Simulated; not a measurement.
# A failed many-body run on SnS2 (P6_3mc)

A first try at the G0W0 gap of SnS2 (P6_3mc), what the program said, and an input that works.

Method: G0W0 on LDA, plane waves, PAW.

## (1) The starting structure

Symmetry: P6_3mc, No. 186, hexagonal system. The conventional cell has a = 3.633 Å, b = 3.633 Å, c = 11.430 Å, α = 90.00°, β = 90.00°, γ = 120.00°. Sn has 6 S at 2.56 Å nearest. Nearest to S lie 3 Sn at 2.56 Å. Nearest to S lie 3 Sn at 2.56 Å. Farther neighbours and most contacts between anions are not listed.

The structure was relaxed with LDA. This is not the form that SnS2 usually takes at ambient conditions. The runs that relaxed it are not among those shown. The default PAW set here is soft_2. Its files were made with PBE.

## (2) First try

input.yaml reads:

```yaml
crystal:
  lattice:
    - [3.6329522606, 0.0, 0.0]
    - [-1.8164761303, 3.1462289484, 0.0]
    - [0.0, 0.0, 11.4301426265]
  atoms:
    - { symbol: Sn, position: [0.3333333333, 0.6666666667, 0.6251043813] }
    - { symbol: Sn, position: [0.6666666667, 0.3333333333, 0.1251043813] }
    - { symbol: S, position: [0.6666666667, 0.3333333333, 0.7532372228] }
    - { symbol: S, position: [0.3333333333, 0.6666666667, 0.2532372228] }
    - { symbol: S, position: [0.0, 0.0, -0.0033396041] }
    - { symbol: S, position: [0.0, 0.0, 0.4966603959] }
kpoints:
  mp_grid: { grid: [2, 2, 2] }
hamiltonian:
  xc: lda
scf:
  occupations: { method: fixed }
gw:
  n_empty_bands: 212
  ecut_chi: 80
  qp_bands: [v2, c2]
  qp_kpoints: band_edges
  screening: { model: contour_deformation }
```

Run with:

```bash
$ dft run input.yaml --threads 3 --pin off --max-ram 92160MiB --backend cuda --events-out ev --progress --plain --runs-dir out --devices 1 --max-vram 13GiB
```

Numbers of over 12 decimals in the logs are rounded to 6 here.

Output:

```text
GPUs: using 1 of 1 available (devices: 1).
Engine: dft, x86_64-unknown-linux-gnu
Pseudopotentials: kind: paw
Pseudopotential: Sn, paw, valence charge 14, recommended cutoff 420 eV (normal), Sn.paw
Pseudopotential: S, paw, valence charge 6, recommended cutoff 420 eV (normal), S.paw
Functional definition: SPW92
  exchange = slater_x
  correlation = pw_c
concurrent solve slots: 2 of 3 are kept, ahead of what memory takes: no pass of the eigensolver takes more rounds on 2
device memory: the entry about to start is reckoned to put 1.2 GiB on a device that reports 59.0 GiB free (of which the cap on the GPU budget leaves the run 13.0 GiB)
GPU FFT provider: cuFFT
GPU libraries: cuBLAS 13.8.2, cuFFT 12.4.0, cuSOLVER 12.3.4
Crystal: 6 atoms, lattice volume = 130.648 Å³
Basis set: ecut = 420 eV, 2499 PW (Γ)
Bands: 32, of which v1, the nominal top of the filled ones, is band 26 counted from 1 (25 counted from 0)
Symmetry: 12 space group operations
Space group: P63mc (ITA 186), of the structure as read, at distance tolerance 5.1e-5 Å
k-points: 4 of 8
Non-local potential: Sn, projectors of the file, l = 0: 2, l = 1: 2, l = 2: 2, l = 3: 2
Non-local potential: S, projectors of the file, l = 0: 2, l = 1: 2, l = 2: 2
PAW form: soft (Blöchl's): semilocal exchange-correlation on the pseudo side does not see the compensation charge
PAW frozen core: Sn, regenerated for the run's functional, and the local potential with it (the file was generated under x = pbe(κ = 0.804, μ = 0.219515), c = pbe(β = 0.066725))
PAW frozen core: S, regenerated for the run's functional, and the local potential with it (the file was generated under x = pbe(κ = 0.804, μ = 0.219515), c = pbe(β = 0.066725))
PAW one-centre angular grid: Sn, 590 points (default); XC on 64 Gauss nodes
PAW one-centre angular grid: S, 110 points (default); XC on 64 Gauss nodes
Initial density: superposition of atomic densities (neutral atoms: chi_scale 0, normalization atom), corrected by the library's trained network
Initial wavefunctions: pseudopotential atomic-orbital guess
GPU buffer pool allocated for 50000 grid points (all kernels)
GPU transforms: local potential and band sums: pruned to the plane-wave sphere, on 25×25×80
Functional: x = slater, c = lda
SCF iter   1: F=—  HF=-15236.300798 eV  |F-HF|=—  |Δ(HF+E_count)|=         —  Δρ=1.15e-2  dr2=1.16e-1  ethr=1.77e-3  ⟨swp⟩=5.0  Hψ=511  notcnv=0  defer=15
preconditioner: auto → Resta (q_TF=auto, 2.340 Å⁻¹)  ε∞=3.5  [insulator: Δε(μ)=0.792 eV  Ē_g=14.842 eV  n_scr=38 (ndim 8)  ℏωp=23.4 eV  f_vac=0.017  ε∞_Penn≈3.5]
SCF iter   2: F=—  HF=-15236.265996 eV  |F-HF|=—  |Δ(HF+E_count)|=   3.48e-2  Δρ=5.59e-3  dr2=2.83e-2  ethr=2.24e-4  ⟨swp⟩=3.0  Hψ=261  notcnv=0  defer=16
SCF iter   3: F=—  HF=-15236.259747 eV  |F-HF|=—  |Δ(HF+E_count)|=   6.25e-3  Δρ=1.06e-3  dr2=1.73e-3  ethr=5.45e-5  ⟨swp⟩=2.5  Hψ=174  notcnv=0  defer=16
SCF iter   4: F=—  HF=-15236.259703 eV  |F-HF|=—  |Δ(HF+E_count)|=   4.41e-5  Δρ=2.77e-4  dr2=1.36e-4  ethr=3.33e-6  ⟨swp⟩=2.2  Hψ=183  notcnv=0  defer=16
SCF iter   5: F=—  HF=-15236.259739 eV  |F-HF|=—  |Δ(HF+E_count)|=   3.66e-5  Δρ=5.84e-5  dr2=6.80e-6  ethr=2.62e-7  ⟨swp⟩=2.5  Hψ=187  notcnv=0  defer=8
SCF iter   6: F=—  HF=-15236.259740 eV  |F-HF|=—  |Δ(HF+E_count)|=   9.89e-7  Δρ=2.00e-5  dr2=8.78e-7  ethr=1.31e-8  ⟨swp⟩=2.8  Hψ=210  notcnv=0  defer=8
SCF iter   7: F=-15236.259740 eV  HF=-15236.259740 eV  |F-HF|=2.31e-8  |Δ(HF+E_count)|=   1.40e-7  Δρ=6.16e-6  dr2=6.59e-8  ethr=1.92e-10  ⟨swp⟩=7.8  Hψ=509  notcnv=0
SCF 1 converged in 7 iterations: F = -15236.259740 eV  dr2 = 6.59e-8
[...]
concurrent solve slots: 2 of 3 are kept, ahead of what memory takes: no pass of the eigensolver takes more rounds on 2
device memory: the entry about to start is reckoned to put 1.5 GiB on a device that reports 66.0 GiB free (of which the cap on the GPU budget leaves the run 13.0 GiB)
NSCF: frozen V_eff on 4 k-points
[...]
concurrent solve slots: 2 of 3 are kept, ahead of what memory takes: no pass of the eigensolver takes more rounds on 2
device memory: the entry about to start is reckoned to put 2.7 GiB on a device that reports 66.7 GiB free (of which the cap on the GPU budget leaves the run 13.0 GiB)
NSCF: frozen V_eff on 4 k-points
G₀W₀ screening: q 1/4
[... further progress lines ...]
device memory: the entry about to start is reckoned to put 0.5 GiB on a device that reports 75.4 GiB free (of which the cap on the GPU budget leaves the run 13.0 GiB)
NSCF: frozen V_eff on 1 k-points
device memory: the entry about to start is reckoned to put 0.5 GiB on a device that reports 75.8 GiB free (of which the cap on the GPU budget leaves the run 13.0 GiB)
NSCF: frozen V_eff on 1 k-points
SCF converged after 7 iterations
Free energy (F): -15236.259740 eV
Harris-Foulkes:  -15236.259740 eV  (|F-HF|=2.31e-8)
Internal energy: -15236.259740 eV  (E = F + TS)
E sigma→0 (E₀):  -15236.259740 eV
Fermi energy:    7.128807 eV
--- Per-component energies (eV) ---
  E_band       = -217.469953
  E_kinetic    = 815.945111
  E_local      = -3023.882898  (includes V_loc(G=0)·N_el)
  E_nonlocal   = 66.408237
  E_hartree    = 1611.775253
  E_xc         = -1141.359122
  E_vxc        = -547.124256  (∫ρ·V_xc dr)
  E_paw        = -10278.034034  (= ΣΔE_a)
  E_vpaw       = -752.370644  (= ΣTr[D̂ρ^β])
  E_aug_tail   = 0.000005  (compensation charges beyond the density's cutoff)
  E_ewald      = -3288.574879
  E_core_change = 1.462587  (= ΣΔE_core)
  E_smearing   = -0.000000  (= −TS)
  E_closure    = 0.000000  (closes the sum)
  Σ components = -15236.259740   (vs F -15236.259740, Δ=0.00e0)
--- Band table (eV) ---
  k-point 0: bands = [... 22 lower, 6.6160, 6.8126, 6.8126, 7.1288, 8.6410, 10.0008, 10.2384, 10.4444, ... 2 higher]
  k-point 1: bands = [... 22 lower, 6.7313, 6.7313, 6.7313, 6.7313, 9.4996, 9.4996, 10.3318, 10.3318, ... 2 higher]
  k-point 2: bands = [... 22 lower, 5.9620, 6.2774, 6.6477, 6.7763, 7.9093, 8.4291, 11.1069, 11.4838, ... 2 higher]
  k-point 3: bands = [... 22 lower, 6.0123, 6.0123, 6.5306, 6.5306, 8.3764, 8.3764, 11.1950, 11.1950, ... 2 higher]
--- G₀W₀: contour deformation, 7 samples at zero and on the imaginary axis and 1 off it, 8 q-points, 212 empty bands' worth ---
  eigenvalues of the whole cell's RPA ε∞ on this k-mesh (on a slab, of 1 + 4πα/V) = 18.3501, 23.1059, 23.1059; static W/v taken at q = 0 is -0.006605
  bands read: the sum over 238 bands ends inside a degenerate multiplet in 1 slot, whose members it reads at an even weight; the widest, k=1: bands 237 to 240 (counted from 1) at 2/4 each
  gw.qp_kpoints: band_edges: 4 of 4 stored k-points solved, in 1 pass; an edge of the gap read off the rows below is read off those points alone
    ik  band        ε_KS         Σx   Σc(E_QP)       V_xc       Z   E_QP_lin       E_QP  E_QP is
     0    25      6.8126   -19.3152     2.8817   -16.2787  0.7220     6.6571     6.6578  root
     0    26      7.1288   -17.4260     1.3418   -16.0558  0.7746     7.1004     7.1004  root
     0    27      8.6410   -11.8457    -3.5868   -16.2300  0.7897     9.4460     9.4386  root
     0    28     10.0008   -11.1323    -4.8318   -16.6744  0.7022    10.6854    10.7111  root
     1    25      6.7313   -19.2885     2.9360   -16.2005  0.7180     6.5786     6.5793  root
     1    26      6.7313   -19.2885     2.9360   -16.2005  0.7180     6.5786     6.5793  root
     1    27      9.4996   -11.8305    -4.1391   -16.6595  0.7310    10.1963    10.1895  root
     1    28      9.4996   -11.8305    -4.1391   -16.6595  0.7310    10.1963    10.1895  root
     2    25      6.6477   -17.6298     1.8669   -15.6790  0.7523     6.5637     6.5639  root
     2    26      6.7763   -18.8731     2.5732   -16.1545  0.7272     6.6302     6.6308  root
     2    27      7.9093   -10.3792    -3.3154   -14.3180  0.7843     8.5344     8.5327  root
     2    28      8.4291   -10.3913    -3.6921   -14.7008  0.7656     9.0556     9.0465  root
     3    25      6.5306   -18.7241     2.7374   -15.8508  0.7102     6.3939     6.3947  root
     3    26      6.5306   -18.7241     2.7374   -15.8508  0.7102     6.3939     6.3947  root
     3    27      8.3764   -10.8166    -3.5637   -14.9611  0.7595     8.9647     8.9570  root
     3    28      8.3764   -10.8166    -3.5637   -14.9611  0.7595     8.9647     8.9570  root
```

The job ended after 12 s (1 × NVIDIA H100 80GB HBM3 (shared by 6 runs) with 3 threads of AMD EPYC 7R13 (Zen 3), shared host; peak memory 1.1 GiB; 5.2 s of CPU time).

The column dr2 measures how far the density is from self-consistency, as an energy; F and HF (Harris–Foulkes) agree once it is small.

**What went wrong?**

The run ended normally, though the input holds a fault or crude settings.

The fault: G0W0 on a mesh far too coarse. So few points can't sample the density or the screening, and the band edges may lie elsewhere in the zone.

It printed a gap of 1.43 eV, which is an artefact of the settings.

## (3) A better input

G0W0 replaces the xc potential by the self-energy, built once from these orbitals. Only a window of levels is corrected, while the sums run over the empty bands that the input names.

input.yaml, as its differences from that of step 2:

```diff
@@ -13,3 +13,3 @@
 kpoints:
-  mp_grid: { grid: [2, 2, 2] }
+  mp_grid: { grid: [6, 6, 2] }
 hamiltonian:
@@ -19,4 +19,4 @@
 gw:
-  n_empty_bands: 212
-  ecut_chi: 80
+  n_empty_bands: 389
+  ecut_chi: 120
   qp_bands: [v2, c2]
```

Output:

```text
GPUs: using 1 of 1 available (devices: 1).
[...]
GPU FFT provider: cuFFT
GPU libraries: cuBLAS 13.8.2, cuFFT 12.4.0, cuSOLVER 12.3.4
Crystal: 6 atoms, lattice volume = 130.648 Å³
Basis set: ecut = 420 eV, 2499 PW (Γ)
Bands: 32, of which v1, the nominal top of the filled ones, is band 26 counted from 1 (25 counted from 0)
Symmetry: 12 space group operations
[...]
k-points: 14 of 72
[...]
GPU buffer pool allocated for 50000 grid points (all kernels)
[...]
SCF iter   1: F=—  HF=-15239.608935 eV  |F-HF|=—  |Δ(HF+E_count)|=         —  Δρ=7.91e-3  dr2=8.35e-2  ethr=1.77e-3  ⟨swp⟩=4.1  Hψ=1650  notcnv=0  defer=56
[...]
SCF iter   7: F=-15239.583580 eV  HF=-15239.583580 eV  |F-HF|=3.87e-8  |Δ(HF+E_count)|=   9.81e-9  Δρ=4.50e-6  dr2=5.24e-8  ethr=1.92e-10  ⟨swp⟩=9.4  Hψ=1724  notcnv=0
SCF 1 converged in 7 iterations: F = -15239.583580 eV  dr2 = 5.24e-8
[...]
0    25      6.6213   -18.3970     1.7990   -16.2759  0.7355     6.2971     6.2993  root
     0    26      6.9785   -18.5136     2.0268   -16.1024  0.7355     6.5912     6.5941  root
     0    27      8.5697   -12.0572    -3.6102   -16.2544  0.7782     9.1609     9.1567  root
     0    28      9.9365   -12.1754    -4.0071   -16.7802  0.7564    10.5420    10.5342  root
     1    25      6.5408   -18.3576     1.8364   -16.1973  0.7344     6.2147     6.2169  root
     1    26      6.5408   -18.3576     1.8364   -16.1973  0.7344     6.2147     6.2169  root
     1    27      9.4229   -12.5015    -3.6636   -16.7211  0.7649     9.9844     9.9790  root
     1    28      9.4229   -12.5015    -3.6636   -16.7211  0.7649     9.9844     9.9790  root
[...]
12    25      5.7740   -17.4591     2.2734   -14.8118  0.7159     5.3953     5.4001  root
    12    26      6.5831   -18.2943     2.0288   -15.8838  0.7317     6.1983     6.2015  root
    12    27      9.3950   -11.6289    -3.8381   -16.0236  0.7489     9.9585     9.9516  root
    12    28      9.3950   -11.6289    -3.8381   -16.0236  0.7489     9.9585     9.9516  root
[key lines of the parts left out:]
SCF converged after 7 iterations
Free energy (F): -15239.583580 eV
Fermi energy:    6.978467 eV
```

The job ended after 26 s (1 × NVIDIA H100 80GB HBM3 (shared by 6 runs) with 3 threads; peak memory 1.7 GiB; 31 s of CPU time).

Numbers from this step:

* bands summed: 415
* RPA ε∞ on this mesh (eigenvalues): 7.867, 9.537, 9.537
* plane waves in the screening matrix: 411
* q-points in the mesh: 72
* G0W0 gap on the mesh: 1.721 eV
* k of the valence top: 0, 0, 0
* k of the conduction bottom: 0, -0.5, 0
* starting gap on the mesh: 0.8468 eV
* Z at the valence top: 0.7355
* Z at the conduction bottom: 0.7734
* least direct G0W0 gap on the computed points: 2.086 eV

The gap on the mesh goes from 0.85 eV to 1.72 eV, a correction of +0.87 eV. Between the two edge states, bare exchange in place of the xc potential would open the gap by 6.24 eV, and correlation takes back 5.37 eV.

## (4) Results

```
first try  : converged after 12 s
better run : G0W0 gap on the mesh 1.72 eV (6×6×2 mesh, 389 empty bands, screening to 120 eV)
```

In words: The second run differs in: mesh, empty bands and screening cutoff (eV). Bands and cutoff are finite, so the gap is not at the basis limit. The miss can reach some tenths of an eV and take either sign; the mesh is an error of its own. The 6×6×2 mesh is coarse for this cell (its supercell is 22 Å along the shortest edge). The RPA ε∞ on it, from the LDA start, is 7.87 and 9.54; such meshes misread the long-range screening, most where the gap is narrow. The many-body steps are scalar-relativistic: spin-orbit coupling is not in them.

[Paths, hosts, dates, memory and timing lines, banners, echoed tables and standing remarks are left out of the program output.]

[Logs are printed without paths, hosts, clocks, repeated set-up lines and the standing remarks that a program may print on its own settings, such as how far it seeks lower states.]

[Runs of the session that timed out or met a known fault of the program may be left out.]

[Cells called generated may have been cut or substituted from an entry of the Crystallography Open Database or the Materials Project.]

[Hosts, paths, dates, database ids (printed as entryN), source tags and the programs' standing remarks are cut or masked in the printed files.]
